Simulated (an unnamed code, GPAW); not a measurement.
# Optical response of a layer of WSO (model structure), part 2 of 2

Aim: how much light one layer of WSO (model structure) absorbs, and at which energies. The cell was made here by substitution or stacking, whether or not such a phase is known. The cell is first relaxed with the unnamed code.

GPAW 26.7.0; DFT, PBE, plane-wave PAW (GPAW data sets), scalar-relativistic, RPA, optical limit.

So far: Set-up; Relaxation.

### Step 3. Ground state

The self-consistent density comes first; it also tells whether there is a gap, which decides the occupations and the need for a Drude term.

This step: DFT, PBE, plane-wave PAW (GPAW data sets), scalar-relativistic, ground state (GPAW 26.7.0).

The cell differs from the one that the last finished run ended in (c 29.470 → 19.130 Å).

gs.py

```python
from ase import Atoms
from ase.dft.bandgap import bandgap
from gpaw import GPAW, PW, FermiDirac

atoms = Atoms(['W', 'S', 'O'],
              cell=[[3.005419721046, 0.000000000000, 0.000000000000],
                    [1.502709860523, 2.602769827460, 0.000000000000],
                    [0.000000000000, 0.000000000000, 19.130357000000]],
              scaled_positions=[[0.333333333333, 0.333333333333, 0.512267396900],
                                [1.000000000000, 0.000000000000, 0.426797691700],
                                [1.000000000000, 0.000000000000, 0.573202308300]],
              pbc=[True, True, False])
atoms.calc = GPAW(mode=PW(500), xc='PBE', kpts={'size': (9, 9, 1), 'gamma': True},
                  occupations=FermiDirac(0.05), maxiter=150, txt='gs.txt')
print('energy (eV)', atoms.get_potential_energy())
print('Fermi level (eV)', atoms.calc.get_fermi_level())
print('valence electrons', atoms.calc.get_number_of_electrons())
print('gap (eV)', bandgap(atoms.calc, output=None)[0])
print('direct gap (eV)', bandgap(atoms.calc, direct=True, output=None)[0])
atoms.calc.write('gs.gpw')
```

The run is started by

```sh
> OMP_NUM_THREADS=1 python gs.py
```

Numbers of over 12 decimals in the logs are rounded to 6 here.

The program printed:

```text
__  _  _
 | _ |_)|_||  |
 |__||  | ||/\| - 26.7.0

Versions:
  Python: 3.12.14
  ASE:    3.29.0
  Numpy:  2.5.5
  Scipy:  1.18.1
  Libxc:  7.0.0

Input parameters:
  mode=PW(ecut=500.0),
  kpts=MonkhorstPack(size=(9, 9, 1), gamma=True),
  maxiter=150,
  occupations=Occupations(name='fermi-dirac', width=0.05, fixmagmom=False),
  xc=XC(name='PBE')

Diagonalizing LCAO Hamiltonian
Converting LCAO to pw mode

           O
        W

           S

Atoms  # Å, Bohr magnetons
|   | symbol |        x |        y |         z |    initial magnetic moments |
| 0 |      W | 1.502710 | 0.867590 |  9.799858 | ( 0.0000,  0.0000,  0.0000) |
| 1 |      S | 3.005420 | 0.000000 |  8.164792 | ( 0.0000,  0.0000,  0.0000) |
| 2 |      O | 3.005420 | 0.000000 | 10.965565 | ( 0.0000,  0.0000,  0.0000) |

Unit cell  # Å
| periodic |        x |        y |         z |   lengths |    angles |
|      yes | 3.005420 | 0.000000 |  0.000000 |  3.005420 | 90.000000 |
|      yes | 1.502710 | 2.602770 |  0.000000 |  3.005420 | 90.000000 |
|       no | 0.000000 | 0.000000 | 19.130357 | 19.130357 | 60.000000 |

Number of symmetries: 6
Symmetry operations  # r_c * U_cc + t_c -> r_c
|   | kind |            matrix            |
| 0 |  E   |  1, 0, 0,  0, 1, 0,  0, 0, 1 |
| 1 |  σ   |  1,-1, 0,  0,-1, 0,  0, 0, 1 |
| 2 |  σ   |  0, 1, 0,  1, 0, 0,  0, 0, 1 |
| 3 |  C3  |  0,-1, 0,  1,-1, 0,  0, 0, 1 |
| 4 |  C3  | -1, 1, 0, -1, 0, 0,  0, 0, 1 |
| 5 |  σ   | -1, 0, 0, -1, 1, 0,  0, 0, 1 |

BZ-sampling:
  Number of BZ points: 81
  Number of IBZ points: 12

  Monkhorst-Pack size: [9, 9, 1]
  Monkhorst-Pack shift: [0, 0, 0]

K-points  # in reciprocal-cell coordinates
|     |                                coordinates |     weight |
|   0 | (  0.00000000,   0.00000000,   0.00000000) | 0.01234568 |
|   1 | (  0.11111111,   0.11111111,   0.00000000) | 0.07407407 |
|   2 | (  0.22222222,   0.11111111,   0.00000000) | 0.07407407 |
|   3 | (  0.22222222,   0.22222222,   0.00000000) | 0.07407407 |
|   4 | (  0.33333333,  -0.33333333,   0.00000000) | 0.02469136 |
|   5 | (  0.33333333,   0.22222222,   0.00000000) | 0.14814815 |
|   6 | (  0.33333333,   0.33333333,   0.00000000) | 0.07407407 |
|   7 | (  0.44444444,  -0.22222222,   0.00000000) | 0.14814815 |
|   8 | (  0.44444444,  -0.11111111,   0.00000000) | 0.07407407 |
|   9 | (  0.44444444,   0.22222222,   0.00000000) | 0.07407407 |
| ... |                                            |            |
|  11 | (  0.44444444,   0.44444444,   0.00000000) | 0.07407407 |

Plane wave coefficients: 3861
Cutoff: 500.0 eV

Spin-components: 1 (collinear spins)
Bands:           20
Projectors:      16
Spin-degeneracy: 2
Datatype:        complex128

Parallelization:
  kpt:    1
  domain: 1
  band:   1

Density:
  Valence electrons: 26.0
  Components: 1
  Grid points: [ 16  16 100]
  Charge: 0.0  # |e|

Potential:
  Grid points: [ 16  16 100]

species:
  W:
    name:    Tungsten
    id:
    Z:       74.0
    valence: 14
    core:    60
    charge:  0.0  # [|e|]
    compensation charges:
      type: gauss
      rc: 0.40  # [Å]
      lmax: 2
    cutoffs:
      filter: 2.36  # [Å]
      core: 3.02  # [Å]
    projectors
    | kind |    occ | energy [eV] | rcut [Å] |
    |   5s |  2.000 |     -78.830 |    1.344 |
    |   6s |  2.000 |      -5.697 |    1.344 |
    |   5p |  6.000 |     -43.233 |    1.355 |
    |   6p |  0.000 |      -1.367 |    1.355 |
    |   5d |  4.000 |      -4.494 |    1.228 |
    |    d |        |      22.717 |    1.228 |

    Using partial waves for W as LCAO basis

  S:
    name:    Sulfur
    id:
    Z:       16.0
    valence: 6
    core:    10
    charge:  0.0  # [|e|]
    compensation charges:
      type: gauss
      rc: 0.24  # [Å]
      lmax: 2
    cutoffs:
      filter: 1.77  # [Å]
      core: 1.66  # [Å]
    projectors
    | kind |    occ | energy [eV] | rcut [Å] |
    |   3s |  2.000 |     -17.254 |    0.974 |
    |   3p |  4.000 |      -7.008 |    0.979 |
    |    s |        |       9.957 |    0.974 |
    |    p |        |      20.203 |    0.979 |
    |    d |        |       0.000 |    0.900 |

    Using partial waves for S as LCAO basis

  O:
    name:    Oxygen
    id:
    Z:       8.0
    valence: 6
    core:    2
    charge:  0.0  # [|e|]
    compensation charges:
      type: gauss
      rc: 0.21  # [Å]
      lmax: 2
    cutoffs:
      filter: 1.17  # [Å]
      core: 0.83  # [Å]
    projectors
    | kind |    occ | energy [eV] | rcut [Å] |
    |   2s |  2.000 |     -23.961 |    0.688 |
    |   2p |  4.000 |      -9.029 |    0.598 |
    |    s |        |       3.251 |    0.688 |
    |    p |        |      18.182 |    0.598 |
    |    d |        |       0.000 |    0.619 |

    Using partial waves for O as LCAO basis

Reference energy: -451670.143854  # eV

eigensolver:
  PPCG
  Converge bands: occupied
  niter=2

density mixing:
  MSR1-Mixer
  Pratt-step length: 0.05
  Maximum mixing coefficient: 0.75
  Old densities: 10
  SVD Regularization: 0.005
  Good broyden scale: 1.0
  Trust region scale: 1.0
  Backstep threshold: 4.0
  History deletion threshold: 6.0
  Fourier metric: weight=20.0, sigma=0.015

occupation numbers:
  Fermi-Dirac:
    width: 0.0500  # eV

poisson solver:
  ecut: 4000.0  # eV

xc functional:
  name: PBE with 2 nearest neighbor stencil

convergence criteria:
- Maximum [total energy] change in last 3 cyles: 0.0005 eV / valence electron
- Maximum integral of absolute [dens]ity change: 0.0001 electrons / valence electron
- Maximum integral of absolute [eigenst]ate change: 4e-08 eV^2 / valence electron
maximum number of iterations: 150

SCF iterations
|iter     |      energy | eigst |  dens |
|iter:   1||  -25.797035 | +0.15 |       |
|iter:   2||  -25.311000 | -1.51 | -1.01 |
|iter:   3||  -24.330715 | -1.07 | -1.06 |
|iter:   4||  -24.356740 | -1.94 | -1.52 |
|iter:   5||  -24.334623 | -2.06 | -1.65 |
|iter:   6||  -24.306167 | -2.58 | -1.80 |
|iter:   7||  -24.305122 | -3.45 | -2.33 |
|iter:   8||  -24.305142c| -4.36 | -3.04 |
|iter:   9||  -24.305144c| -4.83 | -3.57 |
|iter:  10||  -24.305145c| -5.31 | -4.18c|
|iter:  11||  -24.305145c| -5.71 | -4.87c|
|iter:  12||  -24.305145c| -6.15 | -5.41c|
|iter:  13||  -24.305145c| -6.56 | -6.00c|
|iter:  14||  -24.305145c| -7.02 | -6.35c|
|iter:  15||  -24.305145c| -7.43c| -6.70c|

Converged in 15 steps
Energy contributions relative to reference atoms: (reference = -451670.143854)

Energy contributions:
  Kinetic:          14.161134
  Coulomb:         -17.054117
  Zero:              0.133540
  External:          0.000000
  Xc:              -21.545701
  Entropy:          -0.000000
  Spinorbit:         0.000000
  ----------------------------
  Free energy:     -24.305145
  Extrapolated:    -24.305145

dipole moment: (-30.714504, -17.733027, -0.090400)  # |e|*Ang

Fermi level: -0.659
Eigenvalues  # (at kpt = [0.000, 0.000, 0.000])
| band index |      eig [eV] | occ [0-2] |
|          0 |       -76.144 |     2.000 |
|        ... |               |           |
|          5 |       -16.499 |     2.000 |
|          6 |        -8.798 |     2.000 |
|          7 |        -6.589 |     2.000 |
|          8 |        -6.588 |     2.000 |
|          9 |        -4.889 |     2.000 |
|         10 |        -3.627 |     2.000 |
|         11 |        -3.627 |     2.000 |
|         12 |        -1.415 |     2.000 |
|         13 |         0.912 |     0.000 |
|         14 |         0.912 |     0.000 |
|         15 |         1.456 |     0.000 |
|         16 |         1.456 |     0.000 |
|         17 |         2.336 |     0.000 |
|         18 |         3.352 |     0.000 |
|         19 |         4.265 |     0.000 |

Gap: 1.545 eV
Transition (v -> c):
  (s=0, k=0, n=12, [0.00, 0.00, 0.00]) -> (s=0, k=4, n=13, [0.33, -0.33, 0.00])
Direct/indirect transitions are different
Direct gap: 2.327 eV
Transition at: (s=0, k=0, n=12, [0.00, 0.00, 0.00])
vacuum-level: 4.184  # V

--- standard output ---
energy (eV) -24.305145
Fermi level (eV) -0.658845
valence electrons 26.0
gap (eV) 1.544671
direct gap (eV) 2.326562
```

Hardware: 1 thread of Arm Neoverse V2, shared host.

This step gave:

| Property | Result |
| --- | --- |
| energy | -24.31 eV |
| Fermi energy | -0.6588 eV |
| gap on the k-mesh | 1.545 eV |
| direct gap on the mesh | 2.327 eV |
| electrons | 26 |

There is a gap, 1.54 eV on this mesh (points off the mesh can give less), so no carriers' term is needed.

### Step 4. Bands for the response

At the fixed density, many empty bands are solved on the mesh of the response, since the spectrum sums over them.

This step: DFT, PBE, plane-wave PAW (GPAW data sets), scalar-relativistic, bands at fixed density (GPAW 26.7.0).

nscf.py

```python
from ase.dft.bandgap import bandgap
from gpaw import GPAW, FermiDirac

calc = GPAW('gs.gpw').fixed_density(kpts={'size': (21, 21, 1), 'gamma': True}, nbands=50, convergence={'bands': 44},
                                    occupations=FermiDirac(0.001), txt='nscf.txt')
print('gap (eV)', bandgap(calc, output=None)[0])
print('direct gap (eV)', bandgap(calc, direct=True, output=None)[0])
print('top band over the Fermi level (eV)', min(calc.get_eigenvalues(kpt=k)[43] for k in range(len(calc.get_ibz_k_points()))) - calc.get_fermi_level())
calc.write('full.gpw', mode='all')
```

The run is started by

```sh
> OMP_NUM_THREADS=1 python nscf.py
```

The program printed:

```text
Diagonalizing LCAO Hamiltonian
Converting LCAO to pw mode
convergence criteria:
- Maximum integral of absolute [eigenst]ate change: 4e-08 eV^2 / valence electron
maximum number of iterations: 150

SCF iterations
|iter     |      energy | eigst |  dens |
|iter:   1||             | +3.40 |       |
|iter:   2||             | +1.97 |       |
|iter:   3||             | +0.96 |       |
|iter:   4||             | -0.13 |       |
|iter:   5||             | -1.13 |       |
|iter:   6||             | -1.98 |       |
|iter:   7||             | -2.75 |       |
|iter:   8||             | -3.43 |       |
|iter:   9||             | -4.13 |       |
|iter:  10||             | -4.80 |       |
|iter:  11||             | -5.45 |       |
|iter:  12||             | -6.03 |       |
|iter:  13||             | -6.58 |       |
|iter:  14||             | -7.06 |       |
|iter:  15||             | -7.57c|       |
SCF steps: 15
  __  _  _
 | _ |_)|_||  |
 |__||  | ||/\| - 26.7.0

Versions:
  Python: 3.12.14
  ASE:    3.29.0
  Numpy:  2.5.5
  Scipy:  1.18.1
  Libxc:  7.0.0

Input parameters:
  mode=PW(ecut=500.0),
  convergence={'bands': 44},
  gpts=array([ 16,  16, 100]),
  kpts=MonkhorstPack(size=(21, 21, 1), gamma=True),
  maxiter=150,
  nbands=50,
  occupations=Occupations(name='fermi-dirac', width=0.001, fixmagmom=False),
  parallel={},
  xc=XC(name='PBE')

--- standard output ---
gap (eV) 1.544671
direct gap (eV) 2.319111
top band over the Fermi level (eV) 18.083836
```

Hardware: 1 thread.

Numbers from this step:

| Quantity | Value |
| --- | --- |
| direct gap on the mesh | 2.319 eV |

### Step 5. Dielectric function, RPA

Local fields let the induced charge screen the field inside the cell, which as a rule lowers ε, most along directions where the density is uneven.

This step: DFT, PBE, plane-wave PAW (GPAW data sets), scalar-relativistic, RPA, optical limit (GPAW 26.7.0).

df.py

```python
from gpaw.response.df import DielectricFunction

df = DielectricFunction('full.gpw', frequencies={'type': 'nonlinear', 'domega0': 0.03, 'omega2': 8},
                        ecut=60,
                        eta=0.2,
                        nbands=44,
                        truncation='2D',
                        txt='df.txt')
for direction in ['x', 'z']:
    df.get_polarizability(xc='RPA', direction=direction, filename=f'df_{direction}.csv')
```

The run is started by

```sh
> OMP_NUM_THREADS=1 python df.py
```

The program printed:

```text
Using integrator: PointIntegrator
NonLinearFrequencyDescriptor(from 0.000 to 101.651 eV, 542 points)
Nonperiodic BCs:  [False False  True]
Using integrator: PointIntegrator
NonLinearFrequencyDescriptor(from 0.000 to 101.651 eV, 542 points)
Nonperiodic BCs:  [False False  True]

Calculating chi0 body with:
    Ground state adapter containing:
    Number of spins: 1
    Number of kpoints: 441
    Number of irreducible kpoints: 48
    Number of completely occupied states: 13
    Number of partially occupied states: 13

    Linear response parametrization:
    q_c: [0.0, 0.0, 0.0]
    Number of frequency points: 542
    Planewave cutoff: 60.0
    Number of bands: 44
    Number of planewaves: 139
    Broadening (eta): 0.2

Integrating chi0 body.

Symmetries of q_c:
    Direct symmetries (Uq -> q): 6
    Indirect symmetries (TUq -> q): 6
In total 12 allowed symmetries.

48 groups of equivalent kpoints. 89.115646% reduction.

Integral kind: spectral function

Calculating chi0 optical extensions with:
    Ground state adapter containing:
    Number of spins: 1
    Number of kpoints: 441
    Number of irreducible kpoints: 48
    Number of completely occupied states: 13
    Number of partially occupied states: 13

    Linear response parametrization:
    Number of frequency points: 542
    Planewave cutoff: 60.0
    Number of bands: 44
    Number of planewaves: 139
    Broadening (eta): 0.2
Integrating chi0 head and wings.

Symmetries of q_c:
    Direct symmetries (Uq -> q): 6
    Indirect symmetries (TUq -> q): 6
In total 12 allowed symmetries.

48 groups of equivalent kpoints. 89.115646% reduction.

Integral kind: spectral function wings
```

Read-outs, printed or worked out from the files:

- static polarisability along x: 4.486 Å
- strongest absorbance peak: 4.981 eV
- peak absorbance: 17.42 %

Some rows of df_x.csv (energy; Re and Im without local fields; Re and Im with them):

```text
0.000000, 4.752996, -0.000000, 4.486208, 0.000000
0.460735, 4.819285, 0.059871, 4.545296, 0.053223
0.943989, 5.052133, 0.142901, 4.751541, 0.125676
1.451455, 5.574923, 0.306357, 5.207129, 0.262548
1.984998, 6.822622, 0.906226, 6.258108, 0.725074
2.546682, 7.094808, 4.696078, 6.959511, 3.669828
3.138794, 4.125127, 5.647586, 4.894424, 5.287797
3.763875, 2.696360, 3.983431, 2.626209, 4.479424
4.424758, 2.924451, 4.797713, 2.243207, 4.953663
5.124608, -0.225149, 6.320068, -0.226474, 6.037175
5.866977, -0.509479, 4.298671, -0.573708, 4.055237
6.655862, -0.857179, 2.855831, -0.922764, 2.752184
7.495775, -0.399477, 2.891092, -0.382249, 2.714090
8.391833, -0.707447, 2.932394, -0.663884, 2.731283
9.349861, -1.335144, 1.878528, -1.334878, 1.791648
10.376517, -1.044298, 1.628335, -0.944445, 1.580000
11.479449, -0.758124, 1.380905, -0.823303, 1.226151
12.667487, -1.253496, 1.043339, -1.056863, 1.002419
13.950874, -0.838102, 0.820882, -0.717049, 0.736163
```

Values under the direct gap are tails of Lorentzian lines. Absorbance of the free sheet, E ∥ x against photon energy; read off at these points:

| photon energy (eV) | absorbance of the free sheet, E ∥ x (%) |
| --- | --- |
| 0.00 | 0 |
| 0.50 | 0.0185 |
| 1.00 | 0.0868 |
| 1.50 | 0.270 |
| 2.00 | 0.952 |
| 2.50 | 5.09 |
| 3.00 | 8.80 |
| 3.38 | 10.9 |
| 3.50 | 10.8 |
| 4.00 | 10.1 |
| 4.50 | 12.3 |
| 5.00 | 17.4 |
| 5.50 | 13.4 |
| 6.00 | 12.9 |
| 6.50 | 11.2 |
| 7.00 | 9.98 |
| 7.50 | 11.4 |
| 8.00 | 11.3 |
| 8.50 | 12.9 |
| 9.00 | 11.5 |
| 9.50 | 8.93 |
| 10.00 | 8.41 |
| 10.50 | 9.13 |
| 11.00 | 7.79 |
| 11.50 | 8.24 |
| 12.00 | 7.76 |
| 12.50 | 7.93 |
| 13.00 | 5.55 |
| 13.50 | 5.32 |
| 14.00 | 6.08 |
| 14.50 | 5.41 |

Values under the direct gap are tails of Lorentzian lines. Im polarisability per area against photon energy; read off at these points:

```csv
photon energy (eV),E ∥ x (Å),E ∥ z (Å)
0.00,0,0
0.50,0.0582,2.0e-4
1.00,0.136,4.1e-4
1.50,0.283,6.5e-4
2.00,0.755,9.8e-4
2.50,3.38,0.00172
3.00,5.08,0.00248
3.34,5.77,0.00347
3.50,5.44,0.00426
4.00,4.42,0.00706
4.50,4.91,0.0102
5.00,6.67,0.0264
5.50,4.43,0.0188
6.00,3.90,0.0203
6.50,3.06,0.0213
7.00,2.49,0.0234
7.50,2.71,0.0338
8.00,2.51,0.0421
8.50,2.76,0.0510
9.00,2.28,0.0534
9.50,1.63,0.0640
10.00,1.45,0.0768
10.50,1.51,0.0764
11.00,1.21,0.0716
11.50,1.23,0.0609
12.00,1.10,0.0860
12.50,1.09,0.108
13.00,0.711,0.123
13.34,0.652,0.138
13.50,0.654,0.135
14.00,0.728,0.129
14.50,0.621,0.129
```

Table of Re polarisability per area by photon energy:

```csv
photon energy (eV),E ∥ x (Å),E ∥ z (Å)
0.0,4.49,0.307
0.5,4.56,0.307
1.0,4.79,0.308
1.5,5.27,0.309
2.0,6.30,0.311
2.5,7.11,0.314
3.0,5.29,0.317
3.5,3.01,0.322
4.0,3.24,0.326
4.5,2.34,0.332
5.0,0.703,0.331
5.5,-0.594,0.330
6.0,-0.723,0.332
6.5,-0.984,0.338
7.0,-0.516,0.348
7.5,-0.385,0.354
8.0,-0.541,0.357
8.5,-0.824,0.355
9.0,-1.35,0.358
9.5,-1.25,0.369
10.0,-0.971,0.368
10.5,-1.05,0.358
11.0,-0.945,0.359
11.5,-0.828,0.379
12.0,-0.940,0.405
12.5,-0.967,0.396
13.0,-0.991,0.400
13.5,-0.736,0.378
14.0,-0.724,0.378
14.5,-0.710,0.388
```

The most distinct maxima of the absorbance of the free sheet, E ∥ x lie at 4.98 and 8.52 eV, the highest at 4.98 eV. 

### Step 6. Results

```
static polarisability along x : 4.49 Å
strongest absorbance peak     : 4.98 eV
peak absorbance               : 17.4 %
```

In words: At this level (PBE, RPA) the WSO sheet has a static in-plane polarisability of 4.49 Å and absorbs 2.3 % of green light at normal incidence. In the base run the highest peak of the absorbance is 17.4 % of normally incident light, at 4.98 eV (E ∥ x, up to 15 eV). On the mesh the gap is 1.54 eV and the least direct gap 2.32 eV, so on this mesh the band edges lie at different points. Excitons and phonon-assisted transitions are missing; PBE gaps are as a rule too small, which pulls the onset down and the polarisability up. Spin-orbit coupling is left out although heavy atoms are present. The sum runs over mesh points, so small or evenly spaced maxima can still be ripples of the mesh. GPAW gives the polarisability directly, with the Coulomb interaction cut off across the sheet. In this version of GPAW the matrix elements of the optical limit are incomplete, which can lower ε − 1 by up to a tenth where first-row anions or d states rule, and shift it by more in d metals. Besides steps told in other documents, this task had 1 run with a known fault of program or setting; those not told in a step above aren't shown.

[Machine, clock and banner lines and Python warnings are left out of the logs.]

[Logs are printed without paths, hosts, clocks, repeated set-up lines and the standing remarks that a program may print on its own settings, such as how far it seeks lower states.]

[Hosts, paths, dates, database ids (printed as entryN), source tags and the programs' standing remarks are cut or masked in the printed files.]
